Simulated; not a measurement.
# Cl_F (−1) in a 72-atom cell of MgF2 (P4_2/mnm), part 2 of 2

Wanted: the geometry of Cl_F at charge −1 in MgF2 (P4_2/mnm), and the states that it brings. We take a cell of 72 host atoms with 1 F taken out and 1 Cl put in.

Plane-wave PAW DFT, PBEsol; relaxation and single points of a defect supercell at fixed charge in a uniform background.

So far: Set-up; Relaxation, PBEsol.

## Step 3: Single point on the relaxed structure

Level of this step: plane-wave PAW DFT, PBEsol; single point of a charged defect supercell on the structure relaxed with PBEsol; PAW set soft_1.

The relaxed structure is kept and the sampling changed to a 2×2×2 shifted mesh. This run also reports how far each state near the gap is spread, and the spin density at the nuclei.

The sampling is now a 2×2×2 shifted mesh.

File qm1_M1.point/input.yaml:

```yaml
crystal:
  checkpoint: "../qm1_M1.relax.run"
  host: checkpoint
total_charge: -1
basis:
  ecutwfc: 420
  xc_grid: 2
hamiltonian:
  xc: pbesol
  pseudopotentials: { kind: paw, paw: { folder: soft_1 }, xc_functional: pbe }
kpoints:
  mp_grid: { grid: [2, 2, 2], shift: [0.5, 0.5, 0.5] }
magnetization:
  spin_polarized: true
  initial_magnetization: 1
  spin_locking: { lock_magnetization: hard }
scf:
  occupations: { method: fermi_dirac, width: 0.01 }
  max_iter: 60
output:
  forces: true
  eigenvalues: true
  charged_corrections:
    epsilon: [2.03, 2.03, 2.06]
    static_epsilon: [5.73, 5.73, 4.84]
    defect_position: [0.401731, 0.598269, 0.5]
  eigenstates: { localisation: true }
  populations: true
  efg: {}
  band_densities: [{ bands: [v1, v1] }, { bands: [c1, c1] }]
  write_density: true
  write_potential: true
  volumetric_format: npy
checkpoint:
  read: "../qm1_M1.relax.run"
  write: "../qm1_M1.point.run"
  compress: false
  write_wavefunctions: false
  write_every: 100000
```

Run with:

```
> dft run input.yaml --threads 4 --pin off --max-ram 7536MiB --backend cpu --events-out ev --progress --plain --runs-dir out
```

Numbers of over 12 decimals in the logs are rounded to 6 here.

Log:

```text
[...]
crystal.checkpoint: the structure is that of <dir>, a `relax` run, at its step 5: its result, under pbesol at a charge of -1 e; 72 atoms read, 0 with a starting moment; crystal.structure_sha256 for this input is
[...]
Crystal: 72 atoms, lattice volume = 791.292 Å³
Basis set: ecut = 420 eV, 15483 PW (Γ), exchange–correlation on 128×128×128 points (8 copies of the dense FFT grid, shifted against one another)
Bands: 361, of which v1, the nominal top of the filled ones, is band 289 counted from 1 (288 counted from 0)
Symmetry: 1 space group operations
[...]
k-points: 4 of 8 (time reversal used)
[...]
Starting moments: Σ|m| = 1 μB on 72 of 72 sites; this step starts from the density that it was given
[...]
iter 1 solved again at ethr=4.63e-8 eV; its pass at ethr=3.10e-3 eV (dr2=2.67e-4 eV) is discarded
[...]
SCF iter   5: F=-84680.354972 eV  HF=-84680.354972 eV  |F-HF|=7.44e-9  |Δ(HF+E_count)|=   1.05e-7  Δρ=8.68e-7 (↑8.68e-7 ↓7.94e-7)  dr2=2.86e-8  dr2_m=1.49e-10  M=1.000 μB ∫|m|=1.013 μB  ethr=1.73e-11  ⟨swp⟩=11.6  Hψ=18002  notcnv=0
SCF 1 converged in 5 iterations: F = -84680.354972 eV  dr2 = 2.86e-8
[...]
SCF converged after 5 iterations
Magnetization: 1.0000 μB (289.0000 up, 288.0000 down)
Absolute magnetization: 1.0140 μB (∫|ρ↑−ρ↓|, with the PAW one-centre terms)
[...]
Per-site moments (μB) at R_I (Å): [(0.00368202, 0.818505), (0.00366081, 0.814232), (0.00246884, 0.820831), [... 69 left out ...]
Free energy (F): -84680.354972 eV
[...]
Internal energy: -84680.354972 eV  (E = F + TS)
E sigma→0 (E₀):  -84680.354972 eV
Fermi energy:    9.853451 (↑ 10.419293, ↓ 6.691257) eV
[...]
--- Forces (eV/Å), atoms counted from 1 ---
  atom   1  Mg     0.00114543     0.00100679     0.00185452
  atom   2  Mg     0.00044765    -0.00033501    -0.00025191
  [... 6 atoms left out ...]
  atom   9  F      0.00017406    -0.00492493    -0.00192334
  [... 5 atoms left out ...]
  atom  15  F      0.00092086    -0.00197037     0.00314621
  [... 9 atoms left out ...]
  atom  25  Mg     0.00168296    -0.00275461     0.00084692
  [... 2 atoms left out ...]
  atom  28  Cl     0.00194013    -0.00113929    -0.00080597
  atom  29  F     -0.00158412     0.00217627    -0.00194505
  [... 18 atoms left out ...]
  atom  48  F     -0.00159973     0.00102989    -0.00019769
  [... 13 atoms left out ...]
  atom  62  Mg    -0.00361227     0.00190137     0.00324914
  [... 2 atoms left out ...]
  atom  65  F      0.00181873    -0.00040580    -0.00396198
  [... 2 atoms left out ...]
  atom  68  Mg    -0.00140441     0.00428205    -0.00409119
  [... 2 atoms left out ...]
  atom  71  F      0.00519439    -0.00003945     0.00252565
  [... 1 atom left out ...]
  max |Σ_I F_I| component: 4.98e-6 eV/Å
--- PAW observables at the nuclei: V_zz in 10²¹ V/m², potentials from the cell's mean, atoms counted from 1 ---
  [... 16 lines on atoms farther from the defect left out ...]
  atom   9  F  V_zz =    -5.107337   η = 0.3828   by run symmetry: allowed
            electrostatic potential = -735.777923 V   contact ρ = 3115.175193 e/Å³   contact ρ_s (e/Å³): all electrons +0.434095, valence +0.449230
  [... 10 lines on atoms farther from the defect left out ...]
  atom  15  F  V_zz =    -5.103688   η = 0.3832   by run symmetry: allowed
[...]
atom  25  Mg V_zz =    -1.566773   η = 0.6728   by run symmetry: allowed
[...]
atom  28  Cl V_zz =    -5.511434   η = 0.5424   by run symmetry: allowed
[...]
atom  29  F  V_zz =    -5.337173   η = 0.2920   by run symmetry: allowed
[...]
atom  48  F  V_zz =    -4.918226   η = 0.2577   by run symmetry: allowed
[...]
atom  62  Mg V_zz =    +0.901287   η = 0.9837   by run symmetry: allowed
[...]
atom  65  F  V_zz =    -5.102721   η = 0.3833   by run symmetry: allowed
[...]
atom  68  Mg V_zz =    +0.900100   η = 0.9867   by run symmetry: allowed
[...]
atom  71  F  V_zz =    -5.106595   η = 0.3830   by run symmetry: allowed
[...]
F Makov-Payne    = n/a  (the rows are of the electrons' constant alone; dft place-levels tells what screens the charge)
[...]
--- Band table (eV; the first three rows and the last of 8) ---
[...]
[... further k-points left out ...]
--- Löwdin populations: 72 sites ---
  site symbol       q [e]    m [muB]
     0     Mg      8.3774     0.0322
     1     Mg      8.3766     0.0326
  [... 6 atoms left out ...]
     8      F      7.7807     0.0041
  [... 5 atoms left out ...]
    14      F      7.7807     0.0041
  [... 9 atoms left out ...]
    24     Mg      8.3913     0.0207
  [... 2 atoms left out ...]
    27     Cl      7.6795     0.0082
    28      F      7.7802     0.0038
  [... 18 atoms left out ...]
    47      F      7.7812     0.0041
  [... 13 atoms left out ...]
    61     Mg      8.3954     0.0258
  [... 2 atoms left out ...]
    64      F      7.7807     0.0041
  [... 2 atoms left out ...]
    67     Mg      8.3954     0.0257
  [... 2 atoms left out ...]
    70      F      7.7807     0.0041
  [... 1 atom left out ...]
  spilling = 0.004387 (of n_electrons = 577.000000)
--- Band densities, each state counted as filled ---
  window                                       electrons  max residual (eV)  cut levels
  bands: [v1, v1]                    1.000000 + 1.000000             1.4e-4           0
  bands: [c1, c1]                    1.000000 + 1.000000             2.1e-4           0
```

Wall time 2.9 min (4 threads of Arm Neoverse V1, shared host); peak memory 5.3 GiB; 11 min of CPU time.

Under PBEsol at a 2×2×2 shifted mesh the largest force component on this structure is 0.01 eV/Å.

States next to the filling edge at the first k-point, on the run's own zero (eigenstates.tsv). The participation number counts the atoms that a state is spread over, of 72; bands count from 0.

```csv
spin,band,energy (eV),occupation,participation,largest share on,share
down,282,2.044,1.00,28.4,F58,0.06
down,283,2.049,1.00,27.0,F4,0.08
down,284,2.220,1.00,42.0,F36,0.04
down,285,2.697,1.00,4.0,Cl28,0.47
down,286,2.932,1.00,2.6,Cl28,0.61
down,287,3.493,1.00,1.8,Cl28,0.73
down,288,9.890,0.00,70.4,F45,0.02
down,289,11.085,0.00,53.8,F47,0.03
down,290,11.125,0.00,57.2,F17,0.03
down,291,11.229,0.00,60.6,F6,0.03
down,292,12.063,0.00,56.3,F18,0.03
up,283,2.041,1.00,26.9,F4,0.08
up,284,2.212,1.00,42.0,F36,0.04
up,285,2.690,1.00,4.0,Cl28,0.47
up,286,2.925,1.00,2.6,Cl28,0.61
up,287,3.485,1.00,1.8,Cl28,0.73
up,288,9.820,1.00,70.3,F45,0.02
up,289,11.016,0.00,53.8,F47,0.03
up,290,11.059,0.00,57.3,F17,0.02
up,291,11.163,0.00,60.5,F6,0.03
up,292,11.996,0.00,56.1,F18,0.03
up,293,12.097,0.00,58.0,F42,0.03
```

Under PBEsol at the first k-point of a 2×2×2 shifted mesh, the highest filled state is spin up, spread over 70 of 72 atoms, and the lowest empty one, 0.07 eV above it, is spin down, spread over 70 of 72 atoms.

Löwdin populations of the atoms near the centre, and their excess over far atoms of the same element, which can also hold differences between inequivalent host sites (the log counts sites from 0):

```csv
atom,distance from the centre (Å),electrons,excess
Cl28,0.09,7.680,-
Mg62,2.23,8.395,0.018
Mg68,2.24,8.395,0.018
Mg25,2.33,8.391,0.014
F48,2.66,7.781,0.001
F9,2.90,7.781,0.000
F65,2.90,7.781,0.000
F15,2.90,7.781,0.000
```

The atoms' spheres hold 0.21 of the 1 μB, none over 0.01 μB.

Contact couplings A = (2/3) μ0 ge μB gN μN ρs / (2S h), for each element's most abundant magnetic isotope:

```csv
atom,isotope,distance from the centre (Å),contact spin density (e/Å³),A (MHz)
F53,19F,5.00,0.559,348.8
F45,19F,5.00,0.559,348.7
F47,19F,5.00,0.559,348.5
F51,19F,5.00,0.559,348.3
F40,19F,7.25,0.529,329.8
F52,19F,7.25,0.529,329.7
F46,19F,6.51,0.521,325.0
F60,19F,4.50,0.514,320.7
F57,19F,6.61,0.514,320.7
F5,19F,6.60,0.514,320.6
```

Spin density in the ab plane at fractional z = 0.500, through the centre, with atoms of Mg and F and Cl within 0.45 Å of it.

Ten even steps from '0' (-0.01 × 1e-2 e/Å³) to '9' (1.18 × 1e-2 e/Å³), each cell a mean:
```
00100111111110000001111110
03730011111110175001111110
01520011111100155001221110
00000001111100000001122111
10000000110000000000112211
11110000000000011101111111
11111000000000011111011111
11111100001100011111000000
01111100022210011111101310
01111000022210001111102850
01111000012200001111100210
10000000000000000011100000
00000000000000000001111111
01530011100000023001111111
01850011111100059201222211
00100011111110013001122211
10000001111111000000112221
11111011111111111101111111
11121110010011112111001111
11122111000001112211000000
01112221004200112222102520
01111111018500122221103840
01111111002100111111100100
00000111000001100111100000
```
Columns run along a (9.3 Å), rows up along b (9.3 Å). Atoms in or near the plane, at fractional coordinates: Mg at (0.25, 0.25), F at (0.40, 0.10), F at (0.10, 0.41), Mg at (0.22, 0.78), Cl at (0.39, 0.60), F at (0.08, 0.92), Mg at (0.75, 0.25), F at (0.90, 0.10), F at (0.60, 0.40), Mg at (0.75, 0.75), F at (0.90, 0.60), F at (0.59, 0.90).

Electrostatic potential energy in the ab plane at fractional z = 0.500, through the centre, with atoms of Mg and F and Cl within 0.45 Å of it. With pseudopotentials it is smooth inside the atoms' cores, unlike the true potential.

Values in eV, 13 rows by 16 columns, each cell a mean:
```
 -9 -33  -8   9   9  10   9   8   1 -20  -6  10  10  10   9   8
 -4 -28  -9  -6  -1   7  10  10  -3 -34 -19   5   4   7   9  10
 10   6 -15 -55 -41   1   9  11  10   5   0 -31 -39  -4   8  10
 10   8  -6 -35 -23   1   1   7  10   9  -1 -43 -51  -9   7  10
 10   9   7   5   4 -20 -32 -18   7   9   7   0  -2  -5 -25  -5
  8   9  10  10   7 -18 -32 -18   6   9  10  10  10  -4 -32 -12
  7  -2   4  11  10   7   2   5   7   3   6  11  11  10   7   7
 -1 -38 -26   7   8   9  10   9   1 -34 -26   7   9   9  10   9
  9  -8  -5  -8 -15   2   8  10   7 -13 -10  -6 -12   2   9  10
 11   9   0 -46 -58 -15   7  10  11   9   0 -45 -57 -15   7  10
 11   9   5 -15 -23  -3  -4   6  11   9   4 -17 -27  -4  -5   6
  9  10   9   8   7  -9 -39 -18   9   9   9   7   7 -12 -39 -15
  8   8  10  10  11   6  -8   1   8   9  10  11  11   6  -7   2
```
Columns run along a (9.3 Å; values clipped at the 3rd and 97th percentile), rows up along b (9.3 Å). Atoms in or near the plane, at fractional coordinates: Mg at (0.25, 0.25), F at (0.40, 0.10), F at (0.10, 0.41), Mg at (0.22, 0.78), Cl at (0.39, 0.60), F at (0.08, 0.92), Mg at (0.75, 0.25), F at (0.90, 0.10), F at (0.60, 0.40), Mg at (0.75, 0.75), F at (0.90, 0.60), F at (0.59, 0.90).

Valence density in the ab plane at fractional z = 0.500, through the centre, with atoms of Mg and F and Cl within 0.45 Å of it. It is the smooth field of the valence electrons, not physical close to the nuclei.

Ten steps, logarithmic in the rise over the least value, from '0' (0 e/Å³) to '9' (22 e/Å³), each cell a mean:
```
25652000000001344200000001
47873100000002687410000001
36763100000003687410000001
13432442000001465311000000
01114996100000122146510000
00005996100000000279940000
00002563122210000169831100
00000011344321000024313331
10000002344432000000125763
10000002443442000000036874
10000001344431000000025663
01111000123321111000002321
13553100011111244210000000
25875100000002577520000000
25875200000002588520000000
13553111000001366421100000
01111476300000122246620000
00001799500000000179940000
00000588411000000169841110
00000133134310000014323431
10000001257641000000136763
10000000368751000000137874
10000000246631000000025653
12210000012210111000001221
```
Columns run along a (9.3 Å), rows up along b (9.3 Å). Atoms in or near the plane, at fractional coordinates: Mg at (0.25, 0.25), F at (0.40, 0.10), F at (0.10, 0.41), Mg at (0.22, 0.78), Cl at (0.39, 0.60), F at (0.08, 0.92), Mg at (0.75, 0.25), F at (0.90, 0.10), F at (0.60, 0.40), Mg at (0.75, 0.75), F at (0.90, 0.60), F at (0.59, 0.90).

From the caveats of place-levels on the PBEsol run of this state at a 2×2×2 shifted mesh, each cut to its opening words:

- charge −1 (1 μB): it parts from the run at its places by a charge that spreads by about 4.1 Å along one vector (1.6 Å or more is wide), by its potential at epsilon [2.03, 2.03, [...]
- charge −1 (1 μB): a band-filling correction moves a carrier to the host's band edge, which changes its energy by -0.833 eV
- charge −1 (1 μB): its displacements don't fall off away from the defect: farther atoms stand 0.051 Å off the host's places
- charge −1 (1 μB): flagged: stability check not made

## Step 4: Summary of results

* charge: −1
* total moment: 1.00 μB, locked in the input
* energy gained in the first finished relaxation of this state as set up: 2.95 eV, from the randomly displaced start
* largest displacement from the ideal sites: 0.34 Å
* neighbours of Cl28: Mg 2.25, Mg 2.29, Mg 2.29, F 2.75, F 2.89, F 2.89, F 2.90, F 2.90, F 2.94, F 2.94, F 2.95, F 2.95 Å
* move of Cl28 off its site: 0.09 Å
* highest filled state at the first k-point: spin up, spread over 70 of 72 atoms
* lowest empty state at the first k-point: 0.07 eV above it, spin down, spread over 70 of 72 atoms

In words: At charge −1 the cell relaxes by 2.95 eV from its start (a figure that depends in part on that start) in its first finished relaxation; after the last one (PBEsol) atoms stand up to 0.34 Å from the ideal sites; at the first k-point the highest filled state is spread over 70 of 72 atoms and the lowest empty one lies 0.07 eV above it. place-levels (PBEsol) holds charge −1 at 1 μB, and puts (0/−1) at 6.93 eV (with band filling) above the valence top, with a gap of 6.89 eV. The energy fell by 2.954 eV from the randomly displaced start; against the sites as typed, Mg25 ends farthest off, by 0.34 Å, once the mean shift is taken out. Against a neutral run at the same places, place-levels reads the difference in charge as wide (4.07 Å where it is widest against the cell, wide from 1.59 Å); the carrier so read can be that of either run. Under PBEsol at a 2×2×2 shifted mesh, the place-levels run that reads this state adds a band-filling term of -0.83 eV, which it does where it finds carriers beyond a band edge of the host. Under PBEsol the spin or a carrier reads as spread out; as far as it is, those hyperfine couplings shrink as the cell grows and aren't those of a centre alone. What this leaves open: PBEsol makes the gap too small and tends to spread out bound carriers.

[Logs are printed without paths, hosts, clocks, repeated set-up lines and the standing remarks that a program may print on its own settings, such as how far it seeks lower states.]

[Hosts, paths, dates, database ids (printed as entryN), source tags and the programs' standing remarks are cut or masked in the printed files.]

[A defect's name tells the site on which it was built; relaxed atoms can leave that site.]

[For some hosts the program warned that the k-mesh of the response run may be too coarse for force constants and the static dielectric constant; such warnings are not shown here.]
